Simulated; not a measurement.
# Charge state −2 of V_C-V_C in C (Fd-3m), part 2 of 2

Wanted: the geometry of V_C-V_C at charge −2 in C (Fd-3m), and the states that it brings. We take a cell of 128 host atoms with 2 C taken out.

Plane-wave PAW DFT, PBEsol; relaxation and single points of a defect supercell at fixed charge in a uniform background.

So far: Set-up; Relaxing the atoms, PBEsol.

## (3) Single point

Level of this step: plane-wave PAW DFT, PBEsol; single point of a charged defect supercell on the structure relaxed with PBEsol; PAW set soft_1.

The relaxed structure is kept and the sampling changed to a 2×2×2 shifted mesh. This run also reports how far each state near the gap is spread, and the spin density at the nuclei.

The sampling is now a 2×2×2 shifted mesh.

qm2_M2.point/input.yaml reads:

```yaml
crystal:
  checkpoint: "../qm2_M2.relax.run"
  host: checkpoint
total_charge: -2
basis:
  ecutwfc: 420
  xc_grid: 2
hamiltonian:
  xc: pbesol
  pseudopotentials: { kind: paw, paw: { folder: soft_1 }, xc_functional: pbe }
kpoints:
  mp_grid: { grid: [2, 2, 2], shift: [0.5, 0.5, 0.5] }
magnetization:
  spin_polarized: true
  initial_magnetization: 2
  spin_locking: { lock_magnetization: hard }
scf:
  occupations: { method: fermi_dirac, width: 0.01 }
  max_iter: 100
output:
  forces: true
  eigenvalues: true
  charged_corrections:
    epsilon: 5.87
    static_epsilon: 5.87
    defect_position: [0.40625, 0.53125, 0.53125]
  eigenstates: { localisation: true }
  populations: true
  efg: {}
checkpoint:
  read: "../qm2_M2.relax.run"
  write: "../qm2_M2.point.run"
  compress: false
  write_wavefunctions: false
  write_every: 100000
```

Run with:

```
$ dft run input.yaml --threads 4 --pin off --max-ram 15073MiB --backend cpu --events-out ev --progress --plain --runs-dir out
```

Numbers of over 12 decimals in the logs are rounded to 6 here.

The program printed:

```text
[...]
Warning: at least one further symmetry operation maps every atom of the structure, as the run holds it, onto an atom to within 2.17e-5 (fractional), and is not used: no operation is sought that the atoms, as the run holds them, miss by more than 2.00e-5, [...]
crystal.checkpoint: the structure is that of <dir>, a `relax` run, at its step 8: its result, under pbesol at a charge of -2 e; 126 atoms read, 0 with a starting moment; crystal.structure_sha256 for this input is
[...]
Crystal: 126 atoms, lattice volume = 718.100 Å³
Basis set: ecut = 420 eV, 14163 PW (Γ), exchange–correlation on 144×144×144 points (8 copies of the dense FFT grid, shifted against one another)
Bands: 380, of which v1, the nominal top of the filled ones, is band 253 counted from 1 (252 counted from 0)
Symmetry: 1 space group operations
[...]
k-points: 4 of 8 (time reversal used)
[...]
Stability of the state it starts from, as read at its close in the collinear treatment: not read negative (Ritz values of 1 − χ₀K, real part plus size of imaginary part, from 0.25 to 1.1, by its mixing steps under no symmetry); [...]
Starting moments: Σ|m| = 2 μB on 126 of 126 sites; this step starts from the density that it was given
[...]
iter 1 solved again at ethr=1.21e-5 eV; its pass at ethr=3.10e-3 eV (dr2=6.11e-2 eV) is discarded
SCF iter   1: F=—  HF=-31041.013224 eV  |F-HF|=—  |Δ(HF+E_count)|=         —  Δρ=2.85e-3 (↑1.37e-3 ↓2.85e-3)  dr2=5.91e-2  dr2_m=1.77e-2  M=2.000 μB ∫|m|=2.172 μB  β_m=0.30  ethr=1.21e-5  ⟨swp⟩=11.2  Hψ=21910  notcnv=0  defer=6
[...]
spin=Collinear: Kerker preconditioning applied to the charge; magnetization (m = ρ↑ − ρ↓) channel mixes plain (no charge-response kernel on spin).
SCF iter   2: F=—  HF=-31041.016395 eV  |F-HF|=—  |Δ(HF+E_count)|=   3.17e-3  Δρ=2.16e-3 (↑1.19e-3 ↓2.16e-3)  dr2=3.00e-2  dr2_m=1.24e-2  M=2.000 μB ∫|m|=2.168 μB  β_m=0.65  ethr=1.17e-5  ⟨swp⟩=2.1  Hψ=3735  notcnv=0  defer=14
[...]
SCF iter  31: F=-31041.038309 eV  HF=-31041.038309 eV  |F-HF|=1.79e-7  |Δ(HF+E_count)|=   2.73e-7  Δρ=4.67e-6 (↑4.67e-6 ↓2.30e-6)  dr2=2.58e-7  dr2_m=5.74e-8  M=2.000 μB ∫|m|=2.176 μB  ethr=2.21e-12  ⟨swp⟩=5.5  Hψ=13807  notcnv=0
[...]
iteration 31: the SCF's residuals had fallen too slowly under its mixing. It goes on by minimising its free energy, and can end on another state than longer mixing would; [...]
SCF iter  32: F=—  HF=-31041.038310 eV  |F-HF|=—  |Δ(HF+E_count)|=   1.39e-7  Δρ=1.41e-6 (↑7.01e-7 ↓1.41e-6)  dr2=1.08e-8  dr2_m=6.30e-9  M=2.000 μB ∫|m|=2.176 μB  ethr=2.21e-12  ⟨swp⟩=1.0  Hψ=12968  notcnv=0
[...]
SCF iter  34: F=-31041.038310 eV  HF=-31041.038310 eV  |F-HF|=9.68e-10  |Δ(HF+E_count)|=    0.00e0  Δρ=3.17e-7 (↑3.17e-7 ↓1.48e-7)  dr2=1.28e-9  dr2_m=1.75e-10  M=2.000 μB ∫|m|=2.176 μB  ethr=1.00e-12  ⟨swp⟩=1.0  Hψ=8084  notcnv=0
SCF 1 converged in 34 iterations: F = -31041.038310 eV  dr2 = 1.28e-9
[...]
at 12 of the mixer's solves, the last at iteration 22, it left a direction of its history that read negative out of its fit and stepped the other way along it
SCF converged after 34 iterations
[...]
Magnetization: 2.0000 μB (254.0000 up, 252.0000 down)
Absolute magnetization: 2.1779 μB (∫|ρ↑−ρ↓|, with the PAW one-centre terms)
[...]
Per-site moments (μB) at R_I (Å): [(0.000130437, 0.634943), (0.000259623, 0.634886), (0.000641791, 0.634651), [... 123 left out ...]
Free energy (F): -31041.038310 eV
[...]
Internal energy: -31041.036779 eV  (E = F + TS)
E sigma→0 (E₀):  -31041.037544 eV
Entropy (-TS):   -0.001531 eV (-0.012 meV/atom)
Fermi energy:    15.438092 (↑ 15.436936, ↓ 15.438092) eV
[...]
--- Forces (eV/Å), atoms counted from 1 ---
  atom   1  C      0.02434216     0.03394227     0.03457242
  atom   2  C     -0.02171305    -0.02967367    -0.02947034
  [... 50 atoms left out ...]
  atom  53  C      0.12632659     0.17845914     0.18144426
  atom  54  C      0.02715410     0.00898256     0.17262661
  atom  55  C     -0.06722041    -0.03712003     0.00592218
  [... 4 atoms left out ...]
  atom  60  C      0.02611955     0.17000620     0.00786101
  atom  61  C     -0.06676459     0.00661884    -0.03889937
  [... 15 atoms left out ...]
  atom  77  C      0.04884684    -0.13720691    -0.00755499
  [... 4 atoms left out ...]
  atom  82  C      0.03014722     0.01326341    -0.02143558
  atom  83  C      0.04455413    -0.01113279    -0.13791928
  atom  84  C     -0.24604246    -0.24912464    -0.25488706
  [... 6 atoms left out ...]
  atom  91  C      0.04343289     0.07994262    -0.00081272
  [... 35 atoms left out ...]
  max |Σ_I F_I| component: 5.97e-6 eV/Å
--- PAW observables at the nuclei: V_zz in 10²¹ V/m², potentials from the cell's mean, atoms counted from 1 ---
  [... 104 lines on atoms farther from the defect left out ...]
  atom  53  C  V_zz =    -1.624760   η = 0.0073   by run symmetry: allowed
            electrostatic potential = -420.469524 V   contact ρ = 860.528227 e/Å³   contact ρ_s (e/Å³): all electrons +1.026301, valence +1.340632
  atom  54  C  V_zz =    -1.476712   η = 0.0161   by run symmetry: allowed
[...]
atom  55  C  V_zz =    -0.771883   η = 0.8084   by run symmetry: allowed
[...]
atom  60  C  V_zz =    -1.478315   η = 0.0163   by run symmetry: allowed
[...]
atom  61  C  V_zz =    -0.772242   η = 0.8067   by run symmetry: allowed
[...]
atom  77  C  V_zz =    -1.632420   η = 0.0190   by run symmetry: allowed
[...]
atom  82  C  V_zz =    -0.773431   η = 0.7743   by run symmetry: allowed
[...]
atom  83  C  V_zz =    -1.631787   η = 0.0194   by run symmetry: allowed
[...]
atom  84  C  V_zz =    -1.736559   η = 0.0081   by run symmetry: allowed
[...]
atom  91  C  V_zz =    -0.756442   η = 0.8395   by run symmetry: allowed
[...]
--- Charged-cell corrections in eV (Makov–Payne, q = -2.000 e, ε = 5.870) ---
[...]
E_corr1          = +1.582420  (monopole, q²α_M/2εL)
[...]
--- Band table (eV; the first three rows and the last of 8) ---
[...]
[... further k-points left out ...]
--- Löwdin populations: 126 sites ---
  site symbol       q [e]    m [muB]
     0      C      3.9974     0.0002
     1      C      3.9972     0.0004
  [... 50 atoms left out ...]
    52      C      4.1118     0.4451
    53      C      4.1342     0.0520
    54      C      3.9816     0.0075
  [... 4 atoms left out ...]
    59      C      4.1343     0.0521
    60      C      3.9816     0.0075
  [... 15 atoms left out ...]
    76      C      4.1330     0.3332
  [... 4 atoms left out ...]
    81      C      3.9823    -0.0020
    82      C      4.1330     0.3330
    83      C      4.1187     0.4539
  [... 6 atoms left out ...]
    90      C      3.9824    -0.0119
  [... 35 atoms left out ...]
  spilling = 0.003570 (of n_electrons = 506.000000)
```

It took 30 min on 4 threads of Arm Neoverse V2, shared host; peak memory 8.5 GiB.

The column dr2 measures how far the density is from self-consistency, as an energy; F and HF (Harris–Foulkes) agree once it is small.

Under PBEsol at a 2×2×2 shifted mesh the largest force component on this structure is 0.25 eV/Å, so it isn't at rest in these settings.

From eigenstates.tsv, first k-point; energies on the run's zero. The participation number counts the atoms that a state is spread over, of 126; bands count from 0.

```csv
spin,band,energy (eV),occupation,participation,largest share on,share
down,247,12.272,1.00,36.9,C54,0.08
down,248,12.679,1.00,117.8,C93,0.01
down,249,12.981,1.00,73.2,C54,0.05
down,250,13.170,1.00,14.3,C83,0.14
down,251,15.250,1.00,9.9,C60,0.20
down,252,15.413,0.92,9.5,C53,0.25
down,253,16.136,0.00,9.7,C84,0.24
down,254,16.272,0.00,9.1,C83,0.20
down,255,17.746,0.00,115.4,C12,0.01
down,256,17.759,0.00,110.3,C14,0.01
down,257,17.771,0.00,115.4,C43,0.01
up,248,12.648,1.00,116.6,C83,0.01
up,249,12.717,1.00,18.9,C54,0.10
up,250,12.900,1.00,110.2,C53,0.03
up,251,14.666,1.00,10.9,C84,0.22
up,252,14.871,1.00,10.1,C83,0.19
up,253,15.349,1.00,10.3,C53,0.21
up,254,15.841,0.00,9.3,C54,0.20
up,255,17.733,0.00,116.3,C12,0.01
up,256,17.748,0.00,110.7,C117,0.01
up,257,17.759,0.00,114.9,C94,0.01
up,258,17.777,0.00,113.6,C65,0.01
```

Under PBEsol at the first k-point of a 2×2×2 shifted mesh, the highest filled state is spin down, spread over 9 of 126 atoms, and the lowest empty one, 0.43 eV above it, is spin up, spread over 9 of 126 atoms.

Löwdin populations of the atoms near the centre, and their excess over far atoms of the same element, which can also hold differences between inequivalent host sites (the log counts sites from 0):

```csv
atom,distance from the centre (Å),electrons,excess
C60,1.99,4.134,0.136
C54,1.99,4.134,0.136
C83,2.00,4.133,0.135
C77,2.00,4.133,0.135
C53,2.03,4.112,0.114
C84,2.03,4.119,0.121
C61,2.60,3.982,-0.016
C55,2.60,3.982,-0.016
```

The largest moments in the atoms' spheres: C84 0.20, C53 0.20, C77 0.15, C83 0.15, C60 0.03, C54 0.03 μB.

Isotropic hyperfine couplings from the contact spin densities (Fermi contact term with core polarisation, no dipolar part), the largest:

```csv
atom,isotope,distance from the centre (Å),contact spin density (e/Å³),A (MHz)
C84,13C,2.03,1.08,90.1
C53,13C,2.03,1.03,85.5
C83,13C,2.00,0.926,77.1
C77,13C,2.00,0.925,77.0
C60,13C,1.99,0.175,14.6
C54,13C,1.99,0.175,14.6
C116,13C,4.43,0.142,11.8
C86,13C,4.05,0.141,11.7
C92,13C,4.05,0.141,11.7
C21,13C,4.42,0.137,11.4
```

From the caveats of place-levels on the PBEsol run of this state at a 2×2×2 shifted mesh, each cut to its opening words:

- charge −2 (2 μB): it parts from the run at its places by a charge that spreads by about 1.6 Å along one vector (1.4 Å or more is wide), by its potential at epsilon 5.87, taken [...]

## (4) Results

```json
{"charge": "−2", "total moment": "2.00 μB, locked in the input", "energy over the lowest state of this charge, uncorrected": "0.12 eV", "energy gained in the first finished relaxation of this state as set up": "7.71 eV, from the randomly displaced start", "largest displacement from the ideal sites": "0.10 Å", "atoms nearest to the centre": "C 1.99, C 1.99, C 2.00, C 2.00, C 2.03, C 2.03 Å", "correction by place-levels, image charge and alignment (PBEsol)": "2.11 eV", "highest filled state at the first k-point": "spin down, spread over 9 of 126 atoms", "lowest empty state at the first k-point": "0.43 eV above it, spin up, spread over 9 of 126 atoms"}
```

In words: At charge −2 the cell relaxes by 7.71 eV from its start (a figure that depends in part on that start) in its first finished relaxation; after the last one (PBEsol) atoms stand up to 0.10 Å from the ideal sites; at the first k-point the highest filled state is spread over 9 of 126 atoms and the lowest empty one lies 0.43 eV above it. place-levels (PBEsol) holds charge −2 at 0 μB (lowest) and 2 μB (0.11 eV over the lowest), and puts (−1/−2) at 2.98 eV above the valence top, with a gap of 4.02 eV. Another run of this charge, with another spin or start, lies 0.12 eV lower under PBEsol at a 2×2×2 shifted mesh, a margin that sampling or further relaxation can turn. The energy fell by 7.713 eV from the randomly displaced start; against the sites as typed, C84 ends farthest off, by 0.10 Å, once the mean shift is taken out. What this leaves open: PBEsol makes the gap too small and tends to spread out bound carriers; force components of up to 0.25 eV/Å remain in a run at the final settings.

[Logs are printed without paths, hosts, clocks, repeated set-up lines and the standing remarks that a program may print on its own settings, such as how far it seeks lower states.]

[Hosts, paths, dates, database ids (printed as entryN), source tags and the programs' standing remarks are cut or masked in the printed files.]

[A defect's name tells the site on which it was built; relaxed atoms can leave that site.]

[For some hosts the program warned that the k-mesh of the response run may be too coarse for force constants and the static dielectric constant; such warnings are not shown here.]
